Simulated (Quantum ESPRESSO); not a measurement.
# The valence band of TiS2 as photoemission sees it

Aim: the valence spectrum of TiS2 from He I to hard X-rays, and which orbitals make each feature.

Calculated with Quantum ESPRESSO 7.5; DFT, PBE, plane waves, ultrasoft GBRV pseudopotentials, scalar-relativistic, in the first sound run; inputs show where later runs differ.

## 1. The starting structure

It takes space group P3m1 (No. 156, trigonal). The conventional cell has a = 3.426 Å, b = 3.426 Å, c = 18.052 Å, α = 90.00°, β = 90.00°, γ = 120.00°. Nearest to Ti lie 6 S at 2.42 to 2.43 Å. Nearest to Ti lie 6 S at 2.42 Å. S has 3 Ti at 2.42 Å nearest. Nearest to S lie 3 Ti at 2.42 Å. Nearest to S lie 3 Ti at 2.43 Å. Farther neighbours and most contacts between anions are not listed.

## 2. The base run: self-consistent run

First the self-consistent run; potential, DOS and bands follow from it in later steps.

Input file scf.in:

```
&control
  calculation = 'scf'
  prefix = 'pes'
  outdir = './tmp'
  pseudo_dir = './pp'
  tprnfor = .true.
  tstress = .true.
/
&system
  ibrav = 0
  nat = 9
  ntyp = 2
  ecutwfc = 40.0
  ecutrho = 200.0
  occupations = 'smearing'
  nbnd = 58
  smearing = 'fd'
  degauss = 0.00367
/
&electrons
  conv_thr = 5.4e-08
  mixing_beta = 0.5
  electron_maxstep = 120
/
ATOMIC_SPECIES
Ti 47.8670 ti_pbe_v1.4.uspp.F.UPF
S 32.0600 s_pbe_v1.4.uspp.F.UPF
CELL_PARAMETERS angstrom
 3.425741693 0.000000000 0.000000000
 -1.712870846 2.966779333 0.000000000
 0.000000000 0.000000000 18.051764491
ATOMIC_POSITIONS crystal
Ti 0.333333333 0.666666667 0.163140890
Ti 0.333333333 0.666666667 0.837081630
Ti 0.333333333 0.666666667 0.499787610
S 0.000000000 0.000000000 0.422094390
S 0.000000000 0.000000000 0.085594680
S 0.000000000 0.000000000 0.759283810
S 0.666666667 0.333333333 0.240879460
S 0.666666667 0.333333333 0.914682480
S 0.666666667 0.333333333 0.577455040
K_POINTS automatic
12 12 2 0 0 0
```

Started as:

```bash
$ OMP_NUM_THREADS=1 mpirun -n 4 pw.x -nk 4 -in scf.in > scf.out
```

The log of the run:

```text
Program PWSCF v.7.5 starts

     This program is part of the open-source Quantum ESPRESSO suite
     for quantum simulation of materials; please cite
         "P. Giannozzi et al., J. Phys.:Condens. Matter 21 395502 (2009);
         "P. Giannozzi et al., J. Phys.:Condens. Matter 29 465901 (2017);
         "P. Giannozzi et al., J. Chem. Phys. 152 154105 (2020);
          URL
     in publications or presentations arising from this work. More details at

     Parallel version (MPI & OpenMP), running on       4 processor cores
     Number of MPI processes:                 4
     Threads/MPI process:                     1

     MPI processes distributed on     1 nodes
     22792 MiB available memory on the printing compute node when the environment starts

     Current dimensions of program PWSCF are:
     Max number of different atomic species (ntypx) = 10
     Max number of k-points (npk) =  40000
     Max angular momentum in pseudopotentials (lmaxx) =  4
     Message from routine setup:
     using ibrav=0 with symmetry is DISCOURAGED, use correct ibrav instead

     K-points division:     npool     =       4
     Subspace diagonalization in iterative solution of the eigenvalue problem:
     a serial algorithm will be used

     G-vector sticks info
     --------------------
     sticks:   dense  smooth     PW     G-vecs:    dense   smooth      PW
     Sum         583     463    139                59319    42191    7065

     Using Slab Decomposition

     bravais-lattice index     =            0
     lattice parameter (alat)  =       6.4737  a.u.
     unit-cell volume          =    1238.1011 (a.u.)^3
     number of atoms/cell      =            9
     number of atomic types    =            2
     number of electrons       =        72.00
     number of Kohn-Sham states=           58
     kinetic-energy cutoff     =      40.0000  Ry
     charge density cutoff     =     200.0000  Ry
     scf convergence threshold =      5.4E-08
     mixing beta               =       0.5000
     number of iterations used =            8  plain     mixing
     Exchange-correlation=  SLA  PW   PBX  PBC
                           (   1   4   3   4   0   0   0)

     celldm(1)=   6.473714  celldm(2)=   0.000000  celldm(3)=   0.000000
     celldm(4)=   0.000000  celldm(5)=   0.000000  celldm(6)=   0.000000

     crystal axes: (cart. coord. in units of alat)
               a(1) = (   1.000000   0.000000   0.000000 )
               a(2) = (  -0.500000   0.866025   0.000000 )
               a(3) = (   0.000000   0.000000   5.269447 )

     reciprocal axes: (cart. coord. in units 2 pi/alat)
               b(1) = (  1.000000  0.577350 -0.000000 )
               b(2) = (  0.000000  1.154701  0.000000 )
               b(3) = (  0.000000 -0.000000  0.189773 )

     PseudoPot. # 1 for Ti read from file:
     ./pp/ti_pbe_v1.4.uspp.F.UPF
     Pseudo is Ultrasoft + core correction, Zval = 12.0
     Generated by new atomic code, or converted to UPF format
     Using radial grid of  851 points,  6 beta functions with:
                l(1) =   0
                l(2) =   0
                l(3) =   1
                l(4) =   1
                l(5) =   2
                l(6) =   2
     Q(r) pseudized with  6 coefficients,  rinner =    1.000   1.000   1.000
                                                       1.000   1.000

     PseudoPot. # 2 for S  read from file:
     ./pp/s_pbe_v1.4.uspp.F.UPF
     Pseudo is Ultrasoft + core correction, Zval =  6.0
     Generated by new atomic code, or converted to UPF format
     Using radial grid of  907 points,  6 beta functions with:
                l(1) =   0
                l(2) =   0
                l(3) =   1
                l(4) =   1
                l(5) =   2
                l(6) =   2
     Q(r) pseudized with  8 coefficients,  rinner =    1.300   1.300   1.300
                                                       1.300   1.300

     atomic species   valence    mass     pseudopotential
     Ti               12.00    47.86700     Ti( 1.00)
     S                 6.00    32.06000     S ( 1.00)

      6 Sym. Ops. (no inversion) found

   Cartesian axes

     site n.     atom                  positions (alat units)
         1        Ti     tau(   1) = (  -0.0000000   0.5773503   0.8596623  )
         2        Ti     tau(   2) = (  -0.0000000   0.5773503   4.4109573  )
         3        Ti     tau(   3) = (  -0.0000000   0.5773503   2.6336044  )
         4        S      tau(   4) = (   0.0000000   0.0000000   2.2242040  )
         5        S      tau(   5) = (   0.0000000   0.0000000   0.4510366  )
         6        S      tau(   6) = (   0.0000000   0.0000000   4.0010058  )
         7        S      tau(   7) = (   0.5000000   0.2886751   1.2693016  )
         8        S      tau(   8) = (   0.5000000   0.2886751   4.8198709  )
         9        S      tau(   9) = (   0.5000000   0.2886751   3.0428688  )

     number of k points=    38  Fermi-Dirac smearing, width (Ry)=  0.0037
                       cart. coord. in units 2pi/alat
        k(    1) = (   0.0000000   0.0000000   0.0000000), wk =   0.0069444
        k(    2) = (   0.0000000   0.0000000  -0.0948866), wk =   0.0069444
        k(    3) = (   0.0000000   0.0962250   0.0000000), wk =   0.0416667
        k(    4) = (   0.0000000   0.0962250  -0.0948866), wk =   0.0416667
        k(    5) = (   0.0000000   0.1924501   0.0000000), wk =   0.0416667
        k(    6) = (   0.0000000   0.1924501  -0.0948866), wk =   0.0416667
        k(    7) = (   0.0000000   0.2886751   0.0000000), wk =   0.0416667
        k(    8) = (   0.0000000   0.2886751  -0.0948866), wk =   0.0416667
        k(    9) = (   0.0000000   0.3849002   0.0000000), wk =   0.0416667
        k(   10) = (   0.0000000   0.3849002  -0.0948866), wk =   0.0416667
        k(   11) = (   0.0000000   0.4811252   0.0000000), wk =   0.0416667
        k(   12) = (   0.0000000   0.4811252  -0.0948866), wk =   0.0416667
        k(   13) = (   0.0000000  -0.5773503   0.0000000), wk =   0.0208333
        k(   14) = (   0.0000000  -0.5773503  -0.0948866), wk =   0.0208333
        k(   15) = (   0.0833333   0.1443376   0.0000000), wk =   0.0416667
        k(   16) = (   0.0833333   0.1443376  -0.0948866), wk =   0.0416667
[...]
k(   31) = (   0.1666667   0.5773503   0.0000000), wk =   0.0416667
        k(   32) = (   0.1666667   0.5773503  -0.0948866), wk =   0.0416667
        k(   33) = (   0.2500000   0.4330127   0.0000000), wk =   0.0416667
        k(   34) = (   0.2500000   0.4330127  -0.0948866), wk =   0.0416667
[...]
total cpu time spent up to now is      130.7 secs

     End of self-consistent calculation

          k = 0.0000 0.0000 0.0000 (  5361 PWs)   bands (ev):

   -50.7208 -50.7178 -50.7169 -26.9514 -26.9481 -26.9477 -26.9016 -26.9016
   -26.8991 -26.8991 -26.8984 -26.8984  -6.6765  -6.5540  -6.5330  -5.4100
    -5.3702  -5.1690   1.9183   2.5398   2.6194   4.1176   4.1176   4.1321
     4.1321   4.1345   4.1345   5.2669   5.3519   6.5754   6.9029   6.9029
     6.9190   6.9190   6.9720   6.9720   7.4054   7.4054   7.4059   7.4059
     7.4121   7.4121   7.9264   8.3202   8.3509  10.5374  10.5374  10.6421
    10.6421  10.6600  10.6600  13.1205  13.2547  13.2886  13.5070  14.5878
    14.6354  16.5315

          k = 0.0000 0.0000-0.0949 (  5348 PWs)   bands (ev):

   -50.7208 -50.7178 -50.7169 -26.9514 -26.9481 -26.9477 -26.9016 -26.9016
   -26.8991 -26.8991 -26.8984 -26.8984  -6.6514  -6.6195  -6.4900  -5.4736
    -5.2542  -5.2240   2.0668   2.1523   2.9090   4.1199   4.1199   4.1263
     4.1263   4.1380   4.1380   4.8490   6.0711   6.1741   6.8902   6.8902
     6.9483   6.9483   6.9553   6.9553   7.4035   7.4035   7.4089   7.4089
     7.4110   7.4110   8.1091   8.1304   8.4070  10.5643  10.5643  10.5864
    10.5864  10.6889  10.6889  13.1231  13.1736  13.3507  13.8127  13.9021
    15.1214  16.2608

          k = 0.0000 0.0962 0.0000 (  5337 PWs)   bands (ev):

   -50.7200 -50.7170 -50.7162 -26.9497 -26.9465 -26.9460 -26.9100 -26.9075
   -26.9068 -26.9035 -26.9010 -26.9003  -6.5962  -6.4748  -6.4540  -5.3831
[...]
14.9568  16.1467

          k = 0.0000 0.0962-0.0949 (  5330 PWs)   bands (ev):

[...]
15.4109  16.0986

          k = 0.0000 0.1925 0.0000 (  5301 PWs)   bands (ev):

[...]
15.3891  15.9179

          k = 0.0000 0.1925-0.0949 (  5328 PWs)   bands (ev):

[...]
15.3456  16.0192

          k = 0.0000 0.2887 0.0000 (  5319 PWs)   bands (ev):

[...]
15.1650  15.6123

          k = 0.0000 0.2887-0.0949 (  5312 PWs)   bands (ev):

[...]
15.1486  15.5406

          k = 0.0000 0.3849 0.0000 (  5287 PWs)   bands (ev):

[...]
14.9163  15.2836

          k = 0.0000 0.3849-0.0949 (  5294 PWs)   bands (ev):

[...]
15.0407  15.3108

          k = 0.0000 0.4811 0.0000 (  5284 PWs)   bands (ev):

[...]
14.2589  14.9550

          k = 0.0000 0.4811-0.0949 (  5268 PWs)   bands (ev):

[...]
14.4187  14.8582

          k = 0.0000-0.5774 0.0000 (  5238 PWs)   bands (ev):

[...]
14.0466  14.9234

          k = 0.0000-0.5774-0.0949 (  5256 PWs)   bands (ev):

[...]
14.0836  14.5796

          k = 0.0833 0.1443 0.0000 (  5331 PWs)   bands (ev):

[...]
k = 0.0833 0.1443-0.0949 (  5322 PWs)   bands (ev):

[...]
k = 0.0833 0.2406 0.0000 (  5316 PWs)   bands (ev):

[...]
k = 0.0833 0.2406-0.0949 (  5312 PWs)   bands (ev):

[...]
k = 0.0833 0.3368 0.0000 (  5306 PWs)   bands (ev):

[...]
k = 0.0833 0.3368-0.0949 (  5302 PWs)   bands (ev):

[...]
k = 0.0833 0.4330 0.0000 (  5281 PWs)   bands (ev):

[...]
k = 0.0833 0.4330-0.0949 (  5264 PWs)   bands (ev):

[...]
k = 0.0833 0.5292 0.0000 (  5254 PWs)   bands (ev):

[...]
k = 0.0833 0.5292-0.0949 (  5266 PWs)   bands (ev):

[...]
k = 0.1667 0.2887 0.0000 (  5309 PWs)   bands (ev):

[...]
k = 0.1667 0.2887-0.0949 (  5308 PWs)   bands (ev):

[...]
k = 0.1667 0.3849 0.0000 (  5279 PWs)   bands (ev):

[...]
k = 0.1667 0.3849-0.0949 (  5282 PWs)   bands (ev):

[...]
k = 0.1667 0.4811 0.0000 (  5266 PWs)   bands (ev):

[...]
k = 0.1667 0.4811-0.0949 (  5262 PWs)   bands (ev):

[...]
k = 0.1667 0.5774 0.0000 (  5280 PWs)   bands (ev):

[...]
14.9977  15.6231

          k = 0.1667 0.5774-0.0949 (  5278 PWs)   bands (ev):

[...]
15.1581  15.5020

          k = 0.2500 0.4330 0.0000 (  5251 PWs)   bands (ev):

[...]
15.9183  15.9559

          k = 0.2500 0.4330-0.0949 (  5262 PWs)   bands (ev):

[...]
15.3225  16.0283

          k = 0.2500 0.5292 0.0000 (  5280 PWs)   bands (ev):

[...]
15.5106  15.5479

          k = 0.2500 0.5292-0.0949 (  5278 PWs)   bands (ev):

[...]
15.4777  15.9505

          k = 0.3333 0.5774 0.0000 (  5256 PWs)   bands (ev):

[...]
10.3109  10.3484  10.3490  13.7729  14.6979  14.7505  15.0466  15.0481
    15.0574  15.0597

          k = 0.3333 0.5774-0.0949 (  5274 PWs)   bands (ev):

   -50.7081 -50.7051 -50.7042 -26.9872 -26.9872 -26.9847 -26.9846 -26.9842
   -26.9841 -26.9238 -26.9206 -26.9201  -4.9128  -4.9111  -4.8924  -4.8919
    -4.8866  -4.8841   2.6912   2.6914   2.8108   2.8109   2.8330   2.8345
     2.8468   2.8833   3.0543   4.1618   4.4357   4.4716   4.5007   4.5007
     4.5307   4.5307   4.7151   4.7152   8.0424   8.0438   8.0535   8.4739
     8.4740   8.6128   8.6132   8.6275   8.6276  10.0862  10.0868  10.1139
    10.1141  10.4507  10.4508  13.9977  14.0596  14.7291  14.7296  15.4673
    15.8036  15.8109

     the Fermi energy is     6.9570 ev

!    total energy              =    -503.20059688 Ry
     estimated scf accuracy    <       0.00000005 Ry
     smearing contrib. (-TS)   =      -0.00056227 Ry
     internal energy E=F+TS    =    -503.20003461 Ry

     The total energy is F=E-TS. E is the sum of the following terms:
     one-electron contribution =    -274.86641416 Ry
     hartree contribution      =     159.29387089 Ry
     xc contribution           =    -104.70512478 Ry
     ewald contribution        =    -282.92236656 Ry

     convergence has been achieved in  15 iterations

     negative rho (up, down):  4.842E-03 0.000E+00

     Forces acting on atoms (cartesian axes, Ry/au):

     atom    1 type  1   force =     0.00000000   -0.00000000    0.00100511
     atom    2 type  1   force =     0.00000000    0.00000000   -0.00101038
     atom    3 type  1   force =     0.00000000    0.00000000   -0.00010854
     atom    4 type  2   force =     0.00000000   -0.00000000   -0.00491604
     atom    5 type  2   force =     0.00000000    0.00000000   -0.00473389
     atom    6 type  2   force =     0.00000000    0.00000000   -0.00451478
     atom    7 type  2   force =     0.00000000    0.00000000    0.00493756
     atom    8 type  2   force =     0.00000000   -0.00000000    0.00425070
     atom    9 type  2   force =     0.00000000    0.00000000    0.00509025

     Total force =     0.011720     Total SCF correction =     0.000699

     Computing stress (Cartesian axis) and pressure

     negative rho (up, down):  4.842E-03 0.000E+00
          total   stress  (Ry/bohr**3)                   (kbar)     P=        5.46
   0.00000468  -0.00000000  -0.00000000            0.69       -0.00       -0.00
  -0.00000000   0.00000468  -0.00000000           -0.00        0.69       -0.00
   0.00000000   0.00000000   0.00010205            0.00        0.00       15.01

     XML data file, charge density, pseudopotentials, collected wavefunctions

     Called by init_run:

     Called by electrons:

     Called by c_bands:

     Called by *egterg:

     Called by h_psi:
                                        0.00s GPU  (     849 calls)

     General routines

     Parallel routines

=------------------------------------------------------------------------------=
   JOB DONE.
=------------------------------------------------------------------------------=
```

Wall time 2.3 min (4 MPI ranks of Arm Neoverse V1, shared host); 9.1 min of CPU time.

Numbers from this step:

* free energy: -6846.3929 eV
* Fermi energy: 6.957 eV
* pressure: 0.546 GPa

The run ends at a pressure of 0.55 GPa, with forces up to 0.13 eV/Å.

(Continued in part 2 of 11.)

[Logs are printed without paths, hosts, clocks, repeated set-up lines and the standing remarks that a program may print on its own settings, such as how far it seeks lower states.]

[Hosts, paths, dates, database ids (printed as entryN), source tags and the programs' standing remarks are cut or masked in the printed files.]

[Maps of the electrostatic potential energy from the unnamed code leave out the sawtooth potential of an applied field or a dipole correction, so their vacuum need not be flat; work functions include it.]

[Peak lists hold at most the 14 tallest peaks of each spectrum; further lines can be left out.]
